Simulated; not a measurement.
# V_O (site 1) (−1) in a 60-atom cell of La2O3 (P-3m1), part 2 of 2

Wanted: the geometry of V_O (site 1) at charge −1 in La2O3 (P-3m1), and the states that it brings. We take a cell of 60 host atoms with 1 O taken out.

Plane-wave PAW DFT, PBEsol; relaxation and single points of a defect supercell at fixed charge in a uniform background.

So far: The starting structure; Relaxing the atoms, PBEsol.

**2. Relaxing the atoms, PBEsol (continued)**

Level of this step: plane-wave PAW DFT, PBEsol; relaxation of all atoms of a defect supercell at fixed charge in a uniform background; PAW set soft_1.

Relaxation path:

```csv
step,energy less that of the first step (eV),largest force component (eV/Å)
1,0.0000,1.2794
2,-0.1421,1.8119
3,-0.8142,0.2309
4,-0.7565,0.3191
5,-0.8510,0.2166
6,-0.8732,0.0837
7,-0.8754,0.1091
8,-0.8748,0.1135
9,-0.8830,0.0381
10,-0.8897,0.1022
11,-0.7837,0.5110
12,-0.8948,0.0877
13,-0.6164,0.6866
14,-0.9041,0.0460
15,-0.9064,0.0358
16,-0.9072,0.0174
```

Relaxation steps 4, 8, 11, 13 were tried and not accepted.

The atoms that moved most (Å, from the sites as typed, ahead of the random displacement, the mean shift of all atoms taken out):

```csv
atom,dx,dy,dz,length
O48,0.006,-0.094,0.001,0.094
La17,-0.066,0.005,0.062,0.091
La57,0.003,0.076,0.045,0.088
La47,0.057,0.001,0.056,0.080
O28,0.074,0.018,-0.013,0.077
O58,-0.065,0.016,-0.004,0.068
La51,0.041,0.027,-0.043,0.065
La11,-0.003,-0.059,-0.027,0.065
```

The largest force component ends at 0.0174 eV/Å, within the tolerance of 0.02 eV/Å. The energy fell by 0.91 eV, counted from the randomly displaced start.

The atoms nearest to the centre after the run:

```csv
atom,distance (Å)
La21,2.760
La11,2.767
La47,2.767
La17,2.771
La51,2.772
La57,2.783
O28,3.051
O58,3.067
O18,3.072
O44,3.094
O14,3.096
O54,3.109
```

**3. Single point on the relaxed structure**

The relaxed structure is kept and the sampling changed to a 2×2×2 shifted mesh. This run also reports how far each state near the gap is spread, and the spin density at the nuclei.

The sampling is now a 2×2×2 shifted mesh.

Contents of qm1_M1.point/input.yaml:

```yaml
crystal:
  checkpoint: "../qm1_M1.relax.run"
  host: checkpoint
total_charge: -1
basis:
  ecutwfc: 420
  xc_grid: 2
hamiltonian:
  xc: pbesol
  pseudopotentials: { kind: paw, paw: { folder: soft_1 }, xc_functional: pbe }
kpoints:
  mp_grid: { grid: [2, 2, 2], shift: [0.5, 0.5, 0.5] }
magnetization:
  spin_polarized: true
  initial_magnetization: 1
  spin_locking: { lock_magnetization: hard }
scf:
  occupations: { method: fermi_dirac, width: 0.01 }
  max_iter: 100
output:
  forces: true
  eigenvalues: true
  charged_corrections:
    epsilon: [4.91, 4.91, 4.84]
    static_epsilon: [26.3, 26.3, 27.07]
    defect_position: [0.5, 0.666667, 0.5]
  eigenstates: { localisation: true }
  populations: true
  efg: {}
checkpoint:
  read: "../qm1_M1.relax.run"
  write: "../qm1_M1.point.run"
  compress: false
  write_wavefunctions: false
  write_every: 100000
```

Started as:

```
$ dft run input.yaml --threads 4 --pin off --max-ram 15073MiB --backend cpu --events-out ev --progress --plain --runs-dir out
```

Numbers of over 12 decimals in the logs are rounded to 6 here.

The log of the run:

```text
[...]
crystal.checkpoint: the structure is that of <dir>, a `relax` run, at its step 16: its result, under pbesol at a charge of -1 e; 59 atoms read, 0 with a starting moment; crystal.structure_sha256 for this input is
La: projections on atomic orbitals take those of the free atom [Kr 4d10] 4f0 5s2 5p6 5d1 6s2, of charge +0.00 (hamiltonian.pseudopotentials.projection_atoms); the dataset's partial waves leave at most 1.9e-5 of an orbital's norm unspanned inside its sphere
La: output.efg is read without spin–orbit coupling, which moves field gradients at and beside such atoms by some per cent and up to a factor of two; PAW files take it under magnetization.noncollinear and magnetization.spin_orbit
[...]
Crystal: 59 atoms, lattice volume = 957.927 Å³
Basis set: ecut = 420 eV, 18673 PW (Γ), exchange–correlation on 108×160×162 points (8 copies of the dense FFT grid, shifted against one another)
Bands: 297, of which v1, the nominal top of the filled ones, is band 238 counted from 1 (237 counted from 0)
Symmetry: 1 space group operations
[...]
k-points: 4 of 8 (time reversal used)
[...]
Stability of the state it starts from, as read at its close in the collinear treatment: not read negative (Ritz values of 1 − χ₀K, real part plus size of imaginary part, from 1.3 to 1.4, by its mixing steps under no symmetry); [...]
Starting moments: Σ|m| = 1 μB on 59 of 59 sites; this step starts from the density that it was given
[...]
iter 1 solved again at ethr=4.48e-7 eV; its pass at ethr=3.10e-3 eV (dr2=2.13e-3 eV) is discarded
[...]
SCF iter   8: F=-167603.382506 eV  HF=-167603.382506 eV  |F-HF|=2.71e-9  |Δ(HF+E_count)|=   5.99e-8  Δρ=6.51e-7 (↑6.21e-7 ↓6.51e-7)  dr2=1.87e-8  dr2_m=2.79e-10  M=1.000 μB ∫|m|=1.066 μB  ethr=2.11e-11  ⟨swp⟩=21.4  Hψ=10637  notcnv=0
SCF 1 converged in 8 iterations: F = -167603.382506 eV  dr2 = 1.87e-8
[...]
SCF converged after 8 iterations
[...]
Magnetization: 1.0000 μB (238.0000 up, 237.0000 down)
Absolute magnetization: 1.0688 μB (∫|ρ↑−ρ↓|, with the PAW one-centre terms)
[...]
Per-site moments (μB) at R_I (Å): [(0.00239016, 0.965975), (0.00107195, 0.964121), (0.000490212, 0.964121), [... 56 left out ...]
Free energy (F): -167603.382506 eV
[...]
Internal energy: -167603.382505 eV  (E = F + TS)
E sigma→0 (E₀):  -167603.382506 eV
Entropy (-TS):   -0.000000 eV (-0.000 meV/atom)
Fermi energy:    13.423341 (↑ 13.452981, ↓ 13.233668) eV
[...]
--- Forces (eV/Å), atoms counted from 1 ---
  atom   1  La     0.00034799    -0.00991352    -0.04319437
  atom   2  La    -0.00621872     0.00826834     0.01104851
  [... 8 atoms left out ...]
  atom  11  La    -0.02333292     0.01163044    -0.01094409
  [... 5 atoms left out ...]
  atom  17  La     0.01750921    -0.01038577    -0.00927636
  atom  18  O     -0.01723958    -0.02671169    -0.01918085
  [... 2 atoms left out ...]
  atom  21  La    -0.02950801     0.00447705    -0.02722728
  [... 6 atoms left out ...]
  atom  28  O     -0.03324604     0.04445499     0.03230761
  [... 15 atoms left out ...]
  atom  44  O      0.00732160    -0.00027806    -0.01480591
  [... 2 atoms left out ...]
  atom  47  La     0.07593361     0.02975542     0.01104273
  [... 3 atoms left out ...]
  atom  51  La    -0.01662540     0.01296693    -0.00617410
  [... 5 atoms left out ...]
  atom  57  La     0.06399461    -0.03968124    -0.01723224
  atom  58  O     -0.03119015     0.02460578    -0.00631608
  [... 1 atom left out ...]
  max |Σ_I F_I| component: 1.32e-5 eV/Å
--- PAW observables at the nuclei: V_zz in 10²¹ V/m², potentials from the cell's mean, atoms counted from 1 ---
  [... 20 lines on atoms farther from the defect left out ...]
  atom  11  La V_zz =   +11.209681   η = 0.0921   by run symmetry: allowed
            electrostatic potential = -9879.593061 V   contact ρ = 2430042.113018 e/Å³   contact ρ_s (e/Å³): all electrons +0.097340, valence +0.106207
  [... 10 lines on atoms farther from the defect left out ...]
  atom  17  La V_zz =   +11.201618   η = 0.1529   by run symmetry: allowed
[...]
atom  18  O  V_zz =    +1.001258   η = 0.2575   by run symmetry: allowed
[...]
atom  21  La V_zz =   +10.884998   η = 0.0529   by run symmetry: allowed
[...]
atom  28  O  V_zz =    -1.461280   η = 0.8501   by run symmetry: allowed
[...]
atom  44  O  V_zz =    +0.986758   η = 0.3049   by run symmetry: allowed
[...]
atom  47  La V_zz =   +11.095631   η = 0.0209   by run symmetry: allowed
[...]
atom  51  La V_zz =   +10.710197   η = 0.0282   by run symmetry: allowed
[...]
atom  57  La V_zz =   +13.107862   η = 0.1059   by run symmetry: allowed
[...]
atom  58  O  V_zz =    -1.340650   η = 0.9403   by run symmetry: allowed
[...]
F Makov-Payne    = n/a  (the rows are of the electrons' constant alone; dft place-levels tells what screens the charge)
[...]
--- Band table (eV; the first three rows and the last of 8) ---
[...]
[... further k-points left out ...]
--- Löwdin populations: 59 sites ---
  site symbol       q [e]    m [muB]
     0     La     10.2381     0.0073
     1     La     10.2423     0.0035
  [... 8 atoms left out ...]
    10     La     10.3241     0.0077
  [... 5 atoms left out ...]
    16     La     10.3658     0.1285
    17      O      6.4556     0.0015
  [... 2 atoms left out ...]
    20     La     10.3343     0.0116
  [... 6 atoms left out ...]
    27      O      6.4290     0.0074
  [... 15 atoms left out ...]
    43      O      6.4541     0.0006
  [... 2 atoms left out ...]
    46     La     10.3653     0.1273
  [... 3 atoms left out ...]
    50     La     10.3329     0.0118
  [... 5 atoms left out ...]
    56     La     10.3528     0.0243
    57      O      6.4266     0.0072
  [... 1 atom left out ...]
  spilling = 0.002259 (of n_electrons = 475.000000)
```

It took 4 min on 4 threads of Arm Neoverse V2, shared host; peak memory 6.1 GiB.

Under PBEsol at a 2×2×2 shifted mesh the largest force component on this structure is 0.08 eV/Å.

States next to the filling edge at the first k-point, on the run's own zero (eigenstates.tsv). The participation number counts the atoms that a state is spread over, of 59; bands count from 0.

```csv
spin,band,energy (eV),occupation,participation,largest share on,share
down,231,9.541,1.00,33.7,O20,0.06
down,232,9.549,1.00,35.6,O43,0.06
down,233,9.563,1.00,34.5,O18,0.06
down,234,9.584,1.00,27.8,O20,0.08
down,235,9.601,1.00,21.9,O35,0.08
down,236,12.920,1.00,11.1,La21,0.13
down,237,13.544,0.00,49.5,La27,0.04
down,238,13.631,0.00,49.8,La7,0.03
down,239,13.674,0.00,51.0,La2,0.03
down,240,13.846,0.00,49.3,La51,0.03
down,241,13.898,0.00,46.7,La22,0.04
up,232,9.544,1.00,39.9,O20,0.04
up,233,9.555,1.00,40.7,O18,0.04
up,234,9.581,1.00,26.0,O20,0.08
up,235,9.598,1.00,21.7,O35,0.08
up,236,12.911,1.00,11.2,La21,0.12
up,237,13.246,1.00,24.4,La17,0.07
up,238,13.606,0.00,49.5,La37,0.03
up,239,13.652,0.00,51.6,La2,0.03
up,240,13.741,0.00,45.0,La51,0.04
up,241,13.857,0.00,47.6,La22,0.04
up,242,13.916,0.00,44.6,La57,0.04
```

Under PBEsol at the first k-point of a 2×2×2 shifted mesh, the highest filled state is spin up, spread over 24 of 59 atoms, and the lowest empty one, 0.30 eV above it, is spin down, spread over 50 of 59 atoms.

Valence electrons by atom (Löwdin), nearest atoms first, with the excess over far atoms of the same element, which can also hold differences between inequivalent host sites (the log counts sites from 0):

```csv
atom,distance from the centre (Å),electrons,excess
La21,2.76,10.334,0.089
La11,2.77,10.324,0.079
La47,2.77,10.365,0.120
La17,2.77,10.366,0.120
La51,2.77,10.333,0.088
La57,2.78,10.353,0.107
O28,3.05,6.429,-0.087
O58,3.07,6.427,-0.089
```

The atoms' spheres hold 0.31 of the 1 μB, none over 0.03 μB.

Isotropic hyperfine couplings from the contact spin densities (Fermi contact term with core polarisation, no dipolar part), the largest:

```csv
atom,isotope,distance from the centre (Å),contact spin density (e/Å³),A (MHz)
La16,139La,5.09,0.313,29.5
La37,139La,6.12,0.156,14.7
La26,139La,5.07,-0.145,-13.7
La46,139La,6.40,-0.145,-13.7
La56,139La,5.07,-0.144,-13.6
La6,139La,7.49,0.143,13.5
La27,139La,4.73,-0.142,-13.4
La57,139La,2.78,0.109,10.3
La11,139La,2.77,0.0973,9.2
La47,139La,2.77,-0.0494,-4.7
```

From the caveats of place-levels on the PBEsol run of this state at a 2×2×2 shifted mesh, each cut to its opening words:

- charge −1 (1 μB): it parts from the run at its places by a charge that spreads by about 1.4 Å along one vector (1.2 Å or more is wide), by its potential at epsilon [4.91, 4.91, [...]
- charge −1 (1 μB): its alignment with the host at atomic sites is doubtful: the mean over the far sites moves by -0.0586 eV from their farther parts to their nearer, more than [...]
- charge −1 (1 μB): its displacements don't fall off away from the defect: farther atoms stand 0.027 Å off the host's places

**4. Summary of results**

| Item | Value |
| --- | --- |
| charge | −1 |
| total moment | 1.00 μB, locked in the input |
| energy gained in the first finished relaxation of this state as set up | 0.91 eV, from the randomly displaced start |
| largest displacement from the ideal sites | 0.09 Å |
| atoms nearest to the centre | La 2.76, La 2.77, La 2.77, La 2.77, La 2.77, La 2.78 Å |
| highest filled state at the first k-point | spin up, spread over 24 of 59 atoms |
| lowest empty state at the first k-point | 0.30 eV above it, spin down, spread over 50 of 59 atoms |

What this shows: At charge −1 the cell relaxes by 0.91 eV from its start (a figure that depends in part on that start) in its first finished relaxation; after the last one (PBEsol) atoms stand up to 0.09 Å from the ideal sites; at the first k-point the highest filled state is spread over 24 of 59 atoms and the lowest empty one lies 0.30 eV above it. place-levels (PBEsol) holds charge −1 at 1 μB, and puts (0/−1) at 3.82 eV above the valence top, with a gap of 3.77 eV. The energy fell by 0.907 eV from the randomly displaced start; against the sites as typed, O48 ends farthest off, by 0.09 Å, once the mean shift is taken out. Against a neutral run at the same places, place-levels reads the difference in charge as wide (1.43 Å where it is widest against the cell, wide from 1.17 Å); the carrier so read can be that of either run. Under PBEsol the spin or a carrier reads as spread out; as far as it is, those hyperfine couplings shrink as the cell grows and aren't those of a centre alone. Limits: the images are only 7.8 Å apart; PBEsol makes the gap too small and tends to spread out bound carriers; spin–orbit coupling, which can matter with heavy atoms, is left out.

[Logs are printed without paths, hosts, clocks, repeated set-up lines and the standing remarks that a program may print on its own settings, such as how far it seeks lower states.]

[Hosts, paths, dates, database ids (printed as entryN), source tags and the programs' standing remarks are cut or masked in the printed files.]

[A defect's name tells the site on which it was built; relaxed atoms can leave that site.]

[For some hosts the program warned that the k-mesh of the response run may be too coarse for force constants and the static dielectric constant; such warnings are not shown here.]
